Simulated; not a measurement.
# Charge state +1 of Si_C (site 2) in SiC (P6_3mc), part 2 of 2

Wanted: the geometry of Si_C (site 2) at charge +1 in SiC (P6_3mc), and the states that it brings. We take a cell of 108 host atoms with 1 C taken out and 1 Si put in.

Plane-wave PAW DFT, r2SCAN; relaxation and single points of a defect supercell at fixed charge in a uniform background.

So far: Set-up; Relaxing the atoms, r2SCAN.

**2. Relaxing the atoms, r2SCAN (continued)**

Level of this step: plane-wave PAW DFT, r2SCAN; relaxation of all atoms of a defect supercell at fixed charge in a uniform background; PAW set soft_1.

Relaxation path:

```csv
step,energy less that of the first step (eV),largest force component (eV/Å)
1,0.0000,11.9910
2,-6.5586,2.4945
3,-8.0964,0.9339
4,-8.1736,0.4326
5,-7.1485,2.7752
6,-8.2072,0.0542
7,-8.2079,0.0248
8,-8.2079,0.0053
```

Relaxation step 5 was tried and not accepted.

The atoms that moved most (Å, from the sites as typed, ahead of the random displacement, the mean shift of all atoms taken out):

```csv
atom,dx,dy,dz,length
Si62,-0.236,0.136,-0.137,0.305
Si101,0.002,-0.001,0.300,0.300
Si50,-0.041,-0.241,-0.122,0.273
Si98,0.188,0.156,-0.122,0.273
C59,-0.006,-0.046,0.081,0.093
C107,0.036,0.028,0.080,0.093
C71,-0.038,0.022,0.076,0.088
C106,0.030,0.026,-0.076,0.086
```

The largest force component ends at 0.0053 eV/Å, within the tolerance of 0.02 eV/Å. The energy fell by 8.21 eV, counted from the randomly displaced start.

Neighbours of Si104 at the end:

```csv
atom,distance (Å)
Si98,2.158
Si50,2.159
Si101,2.162
Si62,2.208
C92,3.088
C32,3.089
C80,3.122
C68,3.122
C8,3.131
C56,3.133
C107,3.151
C59,3.152
C71,3.156
```

**3. Single point**

Defect states can disperse in a cell of this size, so the energy is taken again at a 2×2×2 shifted mesh, on the relaxed structure. This run also reports how far each state near the gap is spread, and the spin density at the nuclei.

The sampling is now a 2×2×2 shifted mesh.

File qp1_M1.point/input.yaml:

```yaml
crystal:
  checkpoint: "../qp1_M1.relax.run"
  host: checkpoint
total_charge: 1
basis:
  ecutwfc: 500
  xc_grid: 2
hamiltonian:
  xc: r2scan
  pseudopotentials: { kind: paw, paw: { folder: soft_1 } }
kpoints:
  mp_grid: { grid: [2, 2, 2], shift: [0.5, 0.5, 0.5] }
magnetization:
  spin_polarized: true
  initial_magnetization: 1
  spin_locking: { lock_magnetization: hard }
scf:
  occupations: { method: fermi_dirac, width: 0.01 }
  max_iter: 100
output:
  forces: true
  eigenvalues: true
  charged_corrections:
    epsilon: [7.09, 7.09, 7.35]
    static_epsilon: [10.43, 10.43, 10.95]
    defect_position: [0.666667, 0.666667, 0.374367]
  eigenstates: { localisation: true }
  populations: true
  efg: {}
  band_densities: [{ bands: [v1, v1] }, { bands: [c1, c1] }]
  write_density: true
  write_potential: true
  volumetric_format: npy
  elf: true
checkpoint:
  read: "../qp1_M1.relax.run"
  write: "../qp1_M1.point.run"
  compress: false
  write_wavefunctions: false
  write_every: 100000
```

The run is started by

```bash
$ dft run input.yaml --threads 8 --pin off --max-ram 15073MiB --backend cpu --events-out ev --progress --plain --runs-dir out
```

Numbers of over 12 decimals in the logs are rounded to 6 here.

The log of the run:

```text
[...]
crystal.checkpoint: the structure is that of <dir>, a `relax` run, at its step 8: its result, under r2scan at a charge of 1 e; 108 atoms read, 0 with a starting moment; crystal.structure_sha256 for this input is
[...]
Crystal: 108 atoms, lattice volume = 1116.095 Å³
Basis set: ecut = 500 eV, 28399 PW (Γ), exchange–correlation on 144×144×240 points (8 copies of the dense FFT grid, shifted against one another)
Bands: 324, of which v1, the nominal top of the filled ones, is band 216 counted from 1 (215 counted from 0)
Symmetry: 1 space group operations
[...]
k-points: 4 of 8 (time reversal used)
[...]
Stability of the state it starts from, as read at its close in the collinear treatment: not read, because the mixer in use, unlike msr1, does not test its closes by its own steps (another_mixer); its run was given moments
Starting moments: Σ|m| = 1 μB on 108 of 108 sites; this step starts from the density that it was given
[...]
SCF iter  14: F=-48524.551805 eV  HF=-48524.551805 eV  |F-HF|=1.31e-10  |Δ(HF+E_count)|=   1.89e-9  Δρ=2.47e-7 (↑2.38e-7 ↓2.47e-7)  dr2=2.10e-9  dr2_τ=9.03e-12  dr2_m=5.82e-11  M=1.000 μB ∫|m|=1.110 μB  ethr=1.27e-12  ⟨swp⟩=7.8  Hψ=12456  notcnv=0
SCF 1 converged in 14 iterations: F = -48524.551805 eV  dr2 = 2.10e-9
[...]
this state was not tested for a lower state beside it, because the mixer in use, unlike msr1, does not test its closes by its own steps (another_mixer; see scf.mixing.algorithm and scf.lower_state_search)
SCF converged after 14 iterations
Magnetization: 1.0000 μB (216.0000 up, 215.0000 down)
Absolute magnetization: 1.1129 μB (∫|ρ↑−ρ↓|, with the PAW one-centre terms)
[...]
Per-site moments (μB) at R_I (Å): [(-1.19243588570386e-5, 0.775637), (0.0054415, 0.764281), (-0.000107468, 0.775372), [... 105 left out ...]
Free energy (F): -48524.551805 eV
[...]
Internal energy: -48524.550499 eV  (E = F + TS)
E sigma→0 (E₀):  -48524.551152 eV
Entropy (-TS):   -0.001307 eV (-0.012 meV/atom)
Fermi energy:    9.795243 (↑ 10.821869, ↓ 9.795243) eV
[...]
--- Forces (eV/Å), atoms counted from 1 ---
  atom   1  Si     0.04671302    -0.02648077     0.03209952
  atom   2  Si     0.36589779    -0.21379312    -0.20691874
  [... 5 atoms left out ...]
  atom   8  C     -0.16133602    -0.04658873     0.10688616
  [... 23 atoms left out ...]
  atom  32  C      0.01248935     0.12032963    -0.09633446
  [... 17 atoms left out ...]
  atom  50  Si     0.65389658    -0.16101640    -0.16479829
  [... 11 atoms left out ...]
  atom  62  Si     0.57919320    -0.33439236     0.49326487
  [... 5 atoms left out ...]
  atom  68  C     -0.31798349     0.02272898    -0.10323826
  [... 11 atoms left out ...]
  atom  80  C     -0.17426170     0.25313744    -0.11762621
  [... 11 atoms left out ...]
  atom  92  C     -0.10140464    -0.07721125    -0.09844286
  [... 5 atoms left out ...]
  atom  98  Si     0.47405292    -0.48778230    -0.15960759
  [... 2 atoms left out ...]
  atom 101  Si    -0.08820039     0.05894256    -0.01007603
  [... 2 atoms left out ...]
  atom 104  Si    -0.63464132     0.36256716    -0.08336901
  [... 4 atoms left out ...]
  max |Σ_I F_I| component: 4.59e-2 eV/Å
--- PAW observables at the nuclei: V_zz in 10²¹ V/m², potentials from the cell's mean, atoms counted from 1 ---
  [... 14 lines on atoms farther from the defect left out ...]
  atom   8  C  V_zz =    +0.271425   η = 0.6541   by run symmetry: allowed
            electrostatic potential = -418.349946 V   contact ρ = 865.756848 e/Å³   contact ρ_s (e/Å³): all electrons +0.072601, valence +0.138978
  [... 46 lines on atoms farther from the defect left out ...]
  atom  32  C  V_zz =    +0.417434   η = 0.2284   by run symmetry: allowed
[...]
atom  50  Si V_zz =    -0.867822   η = 0.6688   by run symmetry: allowed
[...]
atom  62  Si V_zz =    +1.058341   η = 0.9947   by run symmetry: allowed
[...]
atom  68  C  V_zz =    +0.441211   η = 0.3347   by run symmetry: allowed
[...]
atom  80  C  V_zz =    +0.433989   η = 0.2623   by run symmetry: allowed
[...]
atom  92  C  V_zz =    +0.405704   η = 0.1133   by run symmetry: allowed
[...]
atom  98  Si V_zz =    -0.878972   η = 0.6744   by run symmetry: allowed
[...]
atom 101  Si V_zz =    -1.193908   η = 0.0722   by run symmetry: allowed
[...]
atom 104  Si V_zz =    -3.152971   η = 0.1143   by run symmetry: allowed
[...]
F Makov-Payne    = n/a  (the rows are of the electrons' constant alone; dft place-levels tells what screens the charge)
[...]
--- Band table (eV; the first three rows and the last of 8) ---
[...]
[... further k-points left out ...]
--- Löwdin populations: 108 sites ---
  site symbol       q [e]    m [muB]
     0     Si      2.9239    -0.0001
     1     Si      2.9251    -0.0013
  [... 5 atoms left out ...]
     7      C      4.9556     0.0830
  [... 23 atoms left out ...]
    31      C      4.9514     0.0597
  [... 17 atoms left out ...]
    49     Si      3.1355     0.0344
  [... 11 atoms left out ...]
    61     Si      3.1275     0.0408
  [... 5 atoms left out ...]
    67      C      4.9522     0.0587
  [... 11 atoms left out ...]
    79      C      4.9516     0.0605
  [... 11 atoms left out ...]
    91      C      4.9507     0.0619
  [... 5 atoms left out ...]
    97     Si      3.1369     0.0324
  [... 2 atoms left out ...]
   100     Si      3.1690    -0.0111
  [... 2 atoms left out ...]
   103     Si      4.0686     0.2740
  [... 4 atoms left out ...]
  spilling = 0.010238 (of n_electrons = 431.000000)
--- Band densities, each state counted as filled ---
  window                                       electrons  max residual (eV)  cut levels
  bands: [v1, v1]                    1.000000 + 1.000000             1.9e-4           0
  bands: [c1, c1]                    1.000000 + 1.000000             7.2e-5           0
```

The job ended after 6 min (8 threads of Arm Neoverse V1, shared host; peak memory 11 GiB).

In the SCF lines HF is the Harris–Foulkes energy and dr2 the Hartree energy of the density residual, in eV; the loop may stop once dr2 is under the threshold and the program's other checks hold. Hψ counts applications of the Hamiltonian.

Under r2SCAN at a 2×2×2 shifted mesh the largest force component on this structure is 0.65 eV/Å, so it isn't at rest in these settings.

States next to the filling edge at the first k-point, on the run's own zero (eigenstates.tsv). The participation number counts the atoms that a state is spread over, of 108; bands count from 0.

```csv
spin,band,energy (eV),occupation,participation,largest share on,share
down,209,8.786,1.00,71.6,C95,0.03
down,210,8.927,1.00,70.5,Si104,0.03
down,211,9.032,1.00,69.8,C7,0.03
down,212,9.082,1.00,68.0,Si104,0.04
down,213,9.217,1.00,32.0,Si104,0.12
down,214,9.470,1.00,25.1,Si104,0.14
down,215,9.831,0.03,11.7,Si104,0.22
down,216,12.233,0.00,82.2,Si62,0.02
down,217,12.293,0.00,96.6,Si4,0.02
down,218,12.541,0.00,80.5,Si101,0.03
down,219,12.604,0.00,94.1,Si87,0.02
up,210,8.857,1.00,58.8,Si104,0.06
up,211,9.007,1.00,66.0,C19,0.04
up,212,9.031,1.00,64.5,C43,0.05
up,213,9.133,1.00,67.0,Si104,0.04
up,214,9.421,1.00,27.3,Si104,0.13
up,215,9.554,1.00,14.6,Si104,0.19
up,216,12.220,0.00,80.8,Si62,0.03
up,217,12.279,0.00,95.3,Si4,0.02
up,218,12.530,0.00,79.5,Si101,0.03
up,219,12.590,0.00,93.0,Si87,0.02
up,220,12.799,0.00,96.6,Si104,0.02
```

Under r2SCAN at the first k-point of a 2×2×2 shifted mesh, the highest filled state is spin up, spread over 15 of 108 atoms, and the lowest empty one, 0.28 eV above it, is spin down, spread over 12 of 108 atoms.

Löwdin populations of the atoms near the centre, and their excess over far atoms of the same element, which can also hold differences between inequivalent host sites (the log counts sites from 0):

```csv
atom,distance from the centre (Å),electrons,excess
Si104,0.03,4.069,1.136
Si98,2.15,3.137,0.204
Si50,2.16,3.136,0.203
Si62,2.19,3.127,0.195
Si101,2.19,3.169,0.236
C32,3.10,4.951,-0.024
C92,3.10,4.951,-0.025
C80,3.11,4.952,-0.024
```

The largest moments in the atoms' spheres: Si104 0.11, C56 0.05, C8 0.05, C92 0.04, C32 0.04, C80 0.04 μB.

Isotropic hyperfine couplings from the contact spin densities (Fermi contact term with core polarisation, no dipolar part), the largest:

```csv
atom,isotope,distance from the centre (Å),contact spin density (e/Å³),A (MHz)
Si104,29Si,0.03,0.317,-41.8
Si2,29Si,4.74,-0.105,13.8
C92,13C,3.10,0.0778,13.0
C80,13C,3.11,0.0760,12.7
C32,13C,3.10,0.0739,12.3
C56,13C,3.14,0.0728,12.1
C8,13C,3.13,0.0726,12.1
C68,13C,3.12,0.0726,12.1
Si101,29Si,2.19,-0.0851,11.2
Si14,29Si,3.63,-0.0393,5.2
```

Spin density in the ac plane at fractional y = 0.667, through the centre, with atoms of Si and C within 0.45 Å of it.

Ten even steps from '0' (-0.46 × 1e-2 e/Å³) to '9' (4.68 × 1e-2 e/Å³), each cell a mean:
```
00000000000000000000000000
00000000000000000000000000
00000000000000000000000000
00000000000000000000000000
00000000000000000000000000
00000000000000000000000000
00000000000000000000000000
00000000000000000000000000
00000000000000000000000000
00000000000000000000000000
00011100000001110001111000
00011000000001100000110000
00000000000000000000000000
01111111011101221012210111
47421247466103674237731157
25421245344114895137841146
01111111011002331002320011
00000000000000000000000000
00011100000011110000111000
00011100000001110001111000
00000000000000000000000000
00000000000000000000000000
00000000000000000000000000
00000000000000000000000000
```
Columns run along a (9.2 Å), rows up along c (15.1 Å). Atoms in or near the plane, at fractional coordinates: Si at (0.00, 0.50), Si at (0.00, 0.00), C at (0.00, 0.87), C at (0.00, 0.37), Si at (0.33, 0.50), Si at (0.33, 0.00), C at (0.33, 0.87), C at (0.33, 0.37), Si at (0.67, 0.52), Si at (0.67, 0.00), C at (0.67, 0.87), Si at (0.67, 0.38).

ELF of down spins in the ac plane at fractional y = 0.667, through the centre, with atoms of Si and C within 0.45 Å of it. It is the smooth field of the valence electrons, not physical close to the nuclei.

Ten even steps from '_' (0.03) to '@' (0.91), each cell a mean:
```
++====------==--====--==----======++======----==--==
@@@@**::__..++%%@@@@%%==..__::**@@@@@@##--____--##@@
--**%%++::==####----####==::++%%**--++%%##----**##==
==##@@##--**%%%%++++%%%%++==##@@##==**@@%%==++%%%%**
==++==--::--==++========--::--============::--======
____..==++==::________::==++--..______..--++++--____
__..==##%%%%++..____::++%%@@##==______--**%%%%**::__
__::**@@@@@@**::____--##@@@@%%++..__..==%%@@@@%%==__
____::==++==--..____..--==++==::______..--====--..__
__..::--==--::..____..----==----::::::----------::..
::==**********++::::++##****####==::--**##********--
--==##%%##%%%%==----++%%######**----::++######%%**--
++====------========------::--**%%%%%%**--::::--====
@@@@**::__..++%%@@@@%%==..__--##@@@@@@%%==..__--##@@
--**##++::++##**--==##**----****==++==++**==--**##==
==##%%##==**%%##==++%%##++**%%%%++==++%%@@**++##%%**
======--::--======++++==--==++**++++++****==----==++
____..==++==::________::====--..______..::====::____
__..==##%%%%++..____..++%%%%##--______::**%%%%**::__
__..**@@@@@@**::____--##@@@@%%++..__..==%%@@@@%%==__
____::==++++--..____..--++++==::______::==++++==..__
__..::--==--::..____..::--==--::..____..--==--::..__
::==**********++::::++**********==::--**********++--
--==##%%##%%%%==::--++%%####%%##------**%%####%%**--
```
Columns run along a (9.2 Å), rows up along c (15.1 Å). Atoms in or near the plane, at fractional coordinates: Si at (0.00, 0.50), Si at (0.00, 0.00), C at (0.00, 0.87), C at (0.00, 0.37), Si at (0.33, 0.50), Si at (0.33, 0.00), C at (0.33, 0.87), C at (0.33, 0.37), Si at (0.67, 0.52), Si at (0.67, 0.00), C at (0.67, 0.87), Si at (0.67, 0.38).

ELF in the ac plane at fractional y = 0.667, through the centre, with atoms of Si and C within 0.45 Å of it. It is the smooth field of the valence electrons, not physical close to the nuclei.

Ten even steps from '0' (0.03) to '9' (0.90), each cell a mean:
```
54433343443433444544433434
99620158998410269997300379
36852477337742686358733784
47973698558854797469845886
45432345445432345454423444
00145420000245310001355300
01479851002689740003688620
02699962003799851014899840
00245431001345420001354310
01234321001334332223333321
24666665225766774237766763
34787884335877763325777863
54433344543332368886322344
99620158998410379998410379
36852587347634664445743675
47974698458756985348975786
44432344455424565456642345
00145420000244210000234200
01478851001588730002688620
02699962003799851014899840
00245531001355420002455410
01234321001234321001343310
24666665225666664236666653
34787884335887873336877863
```
Columns run along a (9.2 Å), rows up along c (15.1 Å). Atoms in or near the plane, at fractional coordinates: Si at (0.00, 0.50), Si at (0.00, 0.00), C at (0.00, 0.87), C at (0.00, 0.37), Si at (0.33, 0.50), Si at (0.33, 0.00), C at (0.33, 0.87), C at (0.33, 0.37), Si at (0.67, 0.52), Si at (0.67, 0.00), C at (0.67, 0.87), Si at (0.67, 0.38).

From the caveats of place-levels on the r2SCAN run of this state at a 2×2×2 shifted mesh, each cut to its opening words:

- charge +1 (1 μB): it parts from the run at its places by a charge that spreads by about 1.7 Å along one vector (1.4 Å or more is wide), by its potential at epsilon [7.09, 7.09, [...]
- charge +1 (1 μB): the host's ions (past the first shell or, of a walk that freed a part, those that it held) aren't shown at rest: they stand up to 0.094 Å off their sites, 3.18 [...]
- charge +1 (1 μB): its sublattices stand up to 0.0295 Å off the host's, which by the two runs' forces adds about +0.02 eV to its energy against the host's, and moves the band [...]
- charge +1 (1 μB): flagged: stability check not made

**4. Outcome**

```json
{"charge": "+1", "total moment": "1.00 μB, locked in the input", "energy gained in the first finished relaxation of this state as set up": "8.21 eV, from the randomly displaced start", "largest displacement from the ideal sites": "0.31 Å", "neighbours of Si104": "Si 2.16, Si 2.16, Si 2.16, Si 2.21, C 3.09, C 3.09, C 3.12, C 3.12, C 3.13, C 3.13 Å", "correction by place-levels, image charge and alignment (r2SCAN)": "0.20 eV", "move of Si104 off its site": "0.03 Å", "highest filled state at the first k-point": "spin up, spread over 15 of 108 atoms", "lowest empty state at the first k-point": "0.28 eV above it, spin down, spread over 12 of 108 atoms"}
```

**Reading.** At charge +1 the cell relaxes by 8.21 eV from its start (a figure that depends in part on that start) in its first finished relaxation; after the last one (r2SCAN) atoms stand up to 0.31 Å from the ideal sites; at the first k-point the highest filled state is spread over 15 of 108 atoms and the lowest empty one lies 0.28 eV above it. place-levels (r2SCAN) holds charge +1 at 1 μB, and puts (+2/+1) at -0.07 eV (with band filling) and (+1/0) at 0.17 eV above the valence top, with a gap of 2.37 eV. The energy fell by 8.208 eV from the randomly displaced start; against the sites as typed, Si62 ends farthest off, by 0.31 Å, once the mean shift is taken out. Against a neutral run at the same places, place-levels reads the difference in charge as wide (1.71 Å where it is widest against the cell, wide from 1.39 Å); the carrier so read can be that of either run. Keep in mind: r2SCAN makes the gap too small and tends to spread out bound carriers; force components of up to 0.65 eV/Å remain in a run at the final settings.

[Logs are printed without paths, hosts, clocks, repeated set-up lines and the standing remarks that a program may print on its own settings, such as how far it seeks lower states.]

[Hosts, paths, dates, database ids (printed as entryN), source tags and the programs' standing remarks are cut or masked in the printed files.]

[A defect's name tells the site on which it was built; relaxed atoms can leave that site.]

[For some hosts the program warned that the k-mesh of the response run may be too coarse for force constants and the static dielectric constant; such warnings are not shown here.]
